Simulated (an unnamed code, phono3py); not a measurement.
# CaF2 (Fluorite, Fm-3m): thermal conductivity with phono3py, part 5 of 5

Aim: with force constants in hand, see how mesh, solver, isotopes and boundaries change the conductivity of CaF2 (Fluorite).

Measurements to reproduce:
- thermal conductivity 9.76 W/m/K near room temperature (given in “Predicting the lattice thermal conductivity of solids by solving the Boltzmann transport equation: AFLOW - AAPL an automated, accurate and efficient framework”, 2017, arXiv:1611.05481)

The unnamed code and phono3py 4.10.0; DFT r2SCAN, scalar-relativistic, plane waves, PAW (the session's first sound run).

So far, κ at 300 K (W/m/K): step 3 (relaxation-time solution) 11.5; step 15 (solver RTA with coherences (SMM19)) 12.1; step 16 (delta function Gaussian, sigma 0.05 THz) 11.6; step 17 (delta function Gaussian, sigma 1 THz) 10.8; step 19 (without dipole term) 11.7.

### 20. A changed mass, third order supercell 3×3×3, supercell 6×6×6

Level of this step: DFT r2SCAN, scalar-relativistic, plane waves, PAW; phono3py on the unnamed code's force constants (phono3py).

Changing one mass at fixed force constants separates the effect of mass from that of bonding.

File phono3py.yaml:

```yaml
phono3py:
  version: "4.10.0"
  frequency_unit_conversion_factor: 15.633302
  symmetry_tolerance: 1.00000e-05

physical_unit:
  atomic_mass: "AMU"
  length: "angstrom"

space_group:
  type: "Fm-3m"
  number: 225
  Hall_symbol: "-F 4 2 3"

primitive_matrix:
- [  1.000000000000000,  0.000000000000000,  0.000000000000000 ]
- [  0.000000000000000,  1.000000000000000,  0.000000000000000 ]
- [  0.000000000000000,  0.000000000000000,  1.000000000000000 ]

supercell_matrix:
- [   3,   0,   0 ]
- [   0,   3,   0 ]
- [   0,   0,   3 ]

# [primitive_cell block left out]
unit_cell:
  lattice:
  - [     0.000000000000000,     2.719574163500000,     2.719574163500000 ] # a
  - [     2.719574163500000,     0.000000000000000,     2.719574163500000 ] # b
  - [     2.719574163500000,     2.719574163500000,     0.000000000000000 ] # c
  points:
  - symbol: Ca # 1
    coordinates: [  0.000000000000000,  0.000000000000000,  0.000000000000000 ]
    mass: 40.078000
    reduced_to: 1
  - symbol: F # 2
    coordinates: [  0.250000000000000,  0.250000000000000,  0.250000000000000 ]
    mass: 18.998403
    reduced_to: 2
  - symbol: F # 3
    coordinates: [  0.750000000000000,  0.750000000000000,  0.750000000000000 ]
    mass: 18.998403
    reduced_to: 3

# [supercell block left out]
phonon_supercell_matrix:
- [   6,   0,   0 ]
- [   0,   6,   0 ]
- [   0,   0,   6 ]

# [phonon_primitive_cell block left out]
# [phonon_supercell block left out]
nac:
  born_effective_charge:
  - # 1 (Ca)
    - [  2.345434531981800,  0.000000000000000,  0.000000000000000 ]
    - [  0.000000000000000,  2.345434531981800,  0.000000000000000 ]
    - [  0.000000000000000,  0.000000000000000,  2.345434531981800 ]
  - # 2 (F)
    - [ -1.172717265990900,  0.000000000000000,  0.000000000000000 ]
    - [  0.000000000000000, -1.172717265990900,  0.000000000000000 ]
    - [  0.000000000000000,  0.000000000000000, -1.172717265990900 ]
  - # 3 (F)
    - [ -1.172717265990900,  0.000000000000000,  0.000000000000000 ]
    - [  0.000000000000000, -1.172717265990900,  0.000000000000000 ]
    - [  0.000000000000000,  0.000000000000000, -1.172717265990900 ]
  dielectric_constant:
    - [  2.191623522200956,  0.000000000000000,  0.000000000000000 ]
    - [  0.000000000000000,  2.191623522200956,  0.000000000000000 ]
    - [  0.000000000000000,  0.000000000000000,  2.191623522200956 ]
  unit_conversion_factor: 14.399645
```

The run is started by

```console
> phono3py phono3py.yaml --mesh 19 19 19 --br --mass 50.098 18.998 18.998 --ts 100 300 600
```

The log of the run:

```text
[banner, memory and clock lines left out]
Rust backend (phonors) using rayon (8 threads).
Running in phono3py.load mode.
Spglib version 2.8.0
----------------------------- General settings -----------------------------
Run mode: conductivity-RTA
HDF5 data compression filter: gzip
Crystal structure was read from "phono3py.yaml".
Supercell (dim): [3 3 3]
Phonon supercell (dim-fc2): [6 6 6]
Primitive matrix:
  [1. 0. 0.]
  [0. 1. 0.]
  [0. 0. 1.]
Spacegroup: Fm-3m (225)
Use -v option to watch primitive cell, unit cell, and supercell structures.
NAC parameters were read from "phono3py.yaml".
fc3 was read from "fc3.hdf5".
fc2 was read from "fc2.hdf5".
----------------------------- Force constants ------------------------------
Max drift of fc3: -0.00050000 (yxz) -0.00050000 (yxz) -0.00050000 (yzx)
Max drift of fc2: 0.00250000 (xx) 0.00250000 (xx)
--------------------------- Calculation settings ---------------------------
Non-analytical term correction (NAC): True
NAC unit conversion factor:  14.39964
BZ integration: Tetrahedron-method
Temperature:  100.0  300.0  600.0
Cutoff frequency: 0.01
Mesh sampling: [ 19 19 19 ]
Generating grid system ... [ 19 19 19 ]
fc3-r2q-transformation over three atoms: True
========================== Warning ==========================
 Phonon frequency of band index 1 at Gamma is calculated to be 0.095682.
 But this frequency is forced to be zero.
========================== Warning ==========================
 Phonon frequency of band index 2 at Gamma is calculated to be 0.095682.
 But this frequency is forced to be zero.
========================== Warning ==========================
 Phonon frequency of band index 3 at Gamma is calculated to be 0.095682.
 But this frequency is forced to be zero.
--------------------------- Phonon calculations ----------------------------
  PRB 50, 13035(R) (1994), PRB 55, 10355 (1997)
  G-cutoff distance: 1.21, Number of G-points: 307, Lambda: 0.19
Running harmonic phonon calculations...
-------------------- Lattice thermal conductivity (RTA) --------------------
Running heat capacity calculations...
Running velocity calculations...
======================= Grid point 0 (1/220) =======================
q-point: ( 0.00  0.00  0.00)
Boundary mean free path (millimeter): 1000.000
Number of triplets: 220
Frequency     group velocity (x, y, z)     |gv|
   0.096   (   0.000    0.000    0.000)    0.000
   0.096   (   0.000    0.000    0.000)    0.000
   0.096   (   0.000    0.000    0.000)    0.000
   7.465   (   0.000    0.000    0.000)    0.000
   7.465   (   0.000    0.000    0.000)    0.000
   7.465   (   0.000    0.000    0.000)    0.000
   9.830   (   0.000    0.000    0.000)    0.000
   9.830   (   0.000    0.000    0.000)    0.000
   9.830   (   0.000    0.000    0.000)    0.000
======================= Grid point 1 (2/220) =======================
q-point: ( 0.05  0.00  0.00)
Boundary mean free path (millimeter): 1000.000
Number of triplets: 670
Frequency     group velocity (x, y, z)     |gv|
   0.642   ( -21.464   21.464   21.464)   37.177
   0.642   ( -21.464   21.464   21.464)   37.177
   1.029   ( -35.047   35.047   35.047)   60.702
   7.473   (  -0.548    0.548    0.548)    0.948
   7.473   (  -0.548    0.548    0.548)    0.948
   9.811   (   1.308   -1.308   -1.308)    2.265
   9.811   (   1.308   -1.308   -1.308)    2.265
[...]
[217 grid points left out]
======================= Grid point 1647 (220/220) =======================
q-point: (-0.26  0.47  0.21)
Boundary mean free path (millimeter): 1000.000
Number of triplets: 1810
Frequency     group velocity (x, y, z)     |gv|
[...]
5.124   (  -9.024   -6.374    0.000)   11.048
   5.369   (   7.285    0.651   -0.000)    7.314
   6.915   (  -4.419   28.174   -0.000)   28.519
   7.168   (   1.073  -28.274    0.000)   28.294
   8.120   (   0.759   37.425   -0.000)   37.432
   8.488   (  -2.607  -34.987    0.000)   35.084
  10.601   (   2.109    2.636   -0.000)    3.376
  11.373   (   1.046   -2.165    0.000)    2.404
=================== End of collection of collisions ===================
----------- Thermal conductivity (W/m-k) with tetrahedron method -----------
#  T(K)        xx         yy         zz         yz         xz         xy
  100.0      39.998     39.998     39.998     -0.000     -0.000      0.000
  300.0      10.432     10.432     10.432     -0.000     -0.000      0.000
  600.0       5.151      5.151      5.151     -0.000     -0.000      0.000

Thermal conductivity related properties were written into
"kappa-m191919.hdf5".
Summary of calculation was written in "phono3py.yaml".
```

Run time: 80 s. Hardware: 8 threads of Arm Neoverse V1, shared host; peak memory 0.17 GiB; 9.9 min of CPU time.

Numbers from this step:

```yaml
kappa_at_300_k: 10.43 W/m/K
kappa_xx_yy_zz_at_300_k: 10.43, 10.43, 10.43 W/m/K
```

W/m/K. Kappa, by row:

```csv
T (K),xx,yy,zz,yz,xz,xy
100,40,40,40,0,0,0
300,10.43,10.43,10.43,0,0,0
600,5.151,5.151,5.151,0,0,0
```

Without isotope scattering in either run, κ at 300 K goes from 11.6 to 10.4 W/(m K).

### 21. Mass disorder, third order supercell 3×3×3, supercell 6×6×6

A typed mass variance takes the place of the natural one on the sites of one element, as a model of more or less disorder.

phono3py.yaml is that of step 20.

The run is started by

```console
> phono3py phono3py.yaml --mesh 19 19 19 --br --isotope --mv 0.0002976 0.003 0.003 --ts 100 150 200 300 400 500 600 800
```

The log of the run:

```text
[banner, memory and clock lines left out]
Rust backend (phonors) using rayon (8 threads).
Running in phono3py.load mode.
Spglib version 2.8.0
----------------------------- General settings -----------------------------
Run mode: conductivity-RTA
HDF5 data compression filter: gzip
Crystal structure was read from "phono3py.yaml".
Supercell (dim): [3 3 3]
Phonon supercell (dim-fc2): [6 6 6]
Primitive matrix:
  [1. 0. 0.]
  [0. 1. 0.]
  [0. 0. 1.]
Spacegroup: Fm-3m (225)
Use -v option to watch primitive cell, unit cell, and supercell structures.
NAC parameters were read from "phono3py.yaml".
fc3 was read from "fc3.hdf5".
fc2 was read from "fc2.hdf5".
----------------------------- Force constants ------------------------------
Max drift of fc3: -0.00050000 (yxz) -0.00050000 (yxz) -0.00050000 (yzx)
Max drift of fc2: 0.00250000 (xx) 0.00250000 (xx)
--------------------------- Calculation settings ---------------------------
Non-analytical term correction (NAC): True
NAC unit conversion factor:  14.39964
BZ integration: Tetrahedron-method
Temperature:  100.0  150.0  200.0  300.0  400.0 ... 800.0
Cutoff frequency: 0.01
Mesh sampling: [ 19 19 19 ]
Generating grid system ... [ 19 19 19 ]
fc3-r2q-transformation over three atoms: True
========================== Warning ==========================
 Phonon frequency of band index 1 at Gamma is calculated to be 0.101635.
 But this frequency is forced to be zero.
========================== Warning ==========================
 Phonon frequency of band index 2 at Gamma is calculated to be 0.101635.
 But this frequency is forced to be zero.
========================== Warning ==========================
 Phonon frequency of band index 3 at Gamma is calculated to be 0.101635.
 But this frequency is forced to be zero.
--------------------------- Phonon calculations ----------------------------
  PRB 50, 13035(R) (1994), PRB 55, 10355 (1997)
  G-cutoff distance: 1.21, Number of G-points: 307, Lambda: 0.19
Running harmonic phonon calculations...
-------------------- Lattice thermal conductivity (RTA) --------------------
Running heat capacity calculations...
Running velocity calculations...
Running isotope scattering calculations with tetrahedron method...
======================= Grid point 0 (1/220) =======================
q-point: ( 0.00  0.00  0.00)
Boundary mean free path (millimeter): 1000.000
Mass variance parameters: 2.98e-04 3.00e-03 3.00e-03
Number of triplets: 220
Frequency     group velocity (x, y, z)     |gv|
   0.102   (   0.000    0.000    0.000)    0.000
   0.102   (   0.000    0.000    0.000)    0.000
   0.102   (   0.000    0.000    0.000)    0.000
   7.857   (   0.000    0.000    0.000)    0.000
   7.857   (   0.000    0.000    0.000)    0.000
   7.857   (   0.000    0.000    0.000)    0.000
   9.830   (   0.000    0.000    0.000)    0.000
   9.830   (   0.000    0.000    0.000)    0.000
   9.830   (   0.000    0.000    0.000)    0.000
======================= Grid point 1 (2/220) =======================
q-point: ( 0.05  0.00  0.00)
Boundary mean free path (millimeter): 1000.000
Mass variance parameters: 2.98e-04 3.00e-03 3.00e-03
Number of triplets: 670
Frequency     group velocity (x, y, z)     |gv|
   0.683   ( -22.831   22.831   22.831)   39.545
   0.683   ( -22.831   22.831   22.831)   39.545
   1.093   ( -37.236   37.236   37.236)   64.495
   7.861   (  -0.289    0.289    0.289)    0.501
   7.861   (  -0.289    0.289    0.289)    0.501
   9.812   (   1.256   -1.256   -1.256)    2.175
   9.812   (   1.256   -1.256   -1.256)    2.175
[...]
[217 grid points left out]
======================= Grid point 1647 (220/220) =======================
q-point: (-0.26  0.47  0.21)
Boundary mean free path (millimeter): 1000.000
Mass variance parameters: 2.98e-04 3.00e-03 3.00e-03
Number of triplets: 1810
Frequency     group velocity (x, y, z)     |gv|
[...]
5.124   (  -9.030   -6.336    0.000)   11.031
   5.982   (   9.041    0.700   -0.000)    9.068
   7.686   (  -6.471   29.581   -0.000)   30.280
   7.886   (   1.049  -11.090    0.000)   11.139
   8.250   (   1.520   16.944   -0.000)   17.012
   8.543   (  -1.847  -33.307    0.000)   33.358
  10.629   (   2.117    2.595   -0.000)    3.349
  11.375   (   0.559   -2.038    0.000)    2.113
=================== End of collection of collisions ===================
----------- Thermal conductivity (W/m-k) with tetrahedron method -----------
#  T(K)        xx         yy         zz         yz         xz         xy
  100.0      37.794     37.794     37.794     -0.000     -0.000      0.000
  150.0      21.696     21.696     21.696     -0.000     -0.000      0.000
  200.0      15.796     15.796     15.796     -0.000     -0.000      0.000
  300.0      10.537     10.537     10.537     -0.000     -0.000      0.000
  400.0       7.989      7.989      7.989     -0.000     -0.000      0.000
  500.0       6.453      6.453      6.453     -0.000     -0.000      0.000
  600.0       5.419      5.419      5.419     -0.000     -0.000      0.000
  800.0       4.109      4.109      4.109     -0.000     -0.000      0.000

Thermal conductivity related properties were written into
"kappa-m191919.hdf5".
Summary of calculation was written in "phono3py.yaml".
```

Elapsed: 85 s, on 8 threads; peak memory 0.17 GiB; 10 min of CPU time.

This step gave:

* κ at 300 K: 10.54 W/m/K
* κ xx, yy, zz at 300 K: 10.54, 10.54, 10.54 W/m/K

W/m/K. Kappa, by row:

```csv
T (K),xx,yy,zz,yz,xz,xy
100,37.79,37.79,37.79,0,0,0
150,21.7,21.7,21.7,0,0,0
200,15.8,15.8,15.8,0,0,0
300,10.54,10.54,10.54,0,0,0
400,7.989,7.989,7.989,0,0,0
500,6.453,6.453,6.453,0,0,0
600,5.419,5.419,5.419,0,0,0
800,4.109,4.109,4.109,0,0,0
```

κ at 300 K goes from 11.5 in the base run to 10.5 W/(m K).

### 22. An input with a fault, third order supercell 3×3×3, supercell 6×6×6

This input was changed on purpose, to see how the program answers.

phono3py.yaml is that of step 21.

The run is started by

```console
> phono3py phono3py.yaml --br --ts 300
```

The log of the run:

```text
Rust backend (phonors) using rayon (8 threads).
Running in phono3py.load mode.
Spglib version 2.8.0
----------------------------- General settings -----------------------------
Run mode: conductivity-RTA
HDF5 data compression filter: gzip
Crystal structure was read from "phono3py.yaml".
Supercell (dim): [3 3 3]
Phonon supercell (dim-fc2): [6 6 6]
Primitive matrix:
  [1. 0. 0.]
  [0. 1. 0.]
  [0. 0. 1.]
Spacegroup: Fm-3m (225)
Use -v option to watch primitive cell, unit cell, and supercell structures.

Mesh numbers have to be specified.

  ___ _ __ _ __ ___  _ __
 / _ \ '__| '__/ _ \| '__|
|  __/ |  | | | (_) | |
 \___|_|  |_|  \___/|_|
```

The job ended after 4.5 s (8 threads; peak memory 0.17 GiB).

The run ended with an error.

The fault put into the input: no mesh.

### 23. Summary of results

| Property | Result |
| --- | --- |
| κ at 300 K, RTA, natural isotopes, mesh 19×19×19 | 11.5 W/m/K |
| κ at 300 K, RTA, pure, mesh 19×19×19 | 11.6 W/m/K |
| κ at 300 K, LBTE, mesh 15×15×15 | 11.6 W/m/K |
| κ at 300 K, with coherences, mesh 19×19×19 | 12.1 W/m/K |
| κ at 300 K, no dipole term, mesh 19×19×19 | 11.7 W/m/K |

In words: On these constants κ of CaF2 (Fluorite) at 300 K is 11.5 W/(m K) in the base run, by relaxation time; smearing and coherences move that between 10.8 and 12.1. The full solution gives 11.6 W/(m K) (phono3py, mesh 15×15×15). On the same constants and mesh the unnamed code's figure, which includes its coherence part, and phono3py's, which doesn't, differ by up to 13 %; with phono3py's own coherence part added, which is defined differently, the largest difference is 0.75 %. The last step of the mesh series (19 to 23) moves κ at 300 K by +1.4 %, while the coarsest mesh gives 69 % of the densest value. Normal processes make 50 % of the three-phonon scattering at 300 K, weighting modes by their heat capacity. A boundary length of 1 µm leaves 96 % of κ at 300 K. A boundary length of 10 µm leaves 100 % of κ at 300 K. Scaling the mass of Ca by 1.25 at fixed force constants, a model exercise, multiplies the isotope-free κ by 0.898. A mass variance of 0.003 on the F sites, typed in place of the natural one, gives 91 % of the base value. A measured thermal conductivity near room temperature is 9.76 W/m/K (arXiv:1611.05481); the calculated 11.6 W/m/K differs by +19 %. Four-phonon, defect and boundary scattering, which are left out, would lower the calculated value; thermal expansion is left out too.

[Logs are printed without paths, hosts, clocks, repeated set-up lines and the standing remarks that a program may print on its own settings, such as how far it seeks lower states.]

[Hosts, paths, dates, database ids (printed as entryN), source tags and the programs' standing remarks are cut or masked in the printed files.]

[A step with changed settings may run another functional than the one named; its input shows which.]
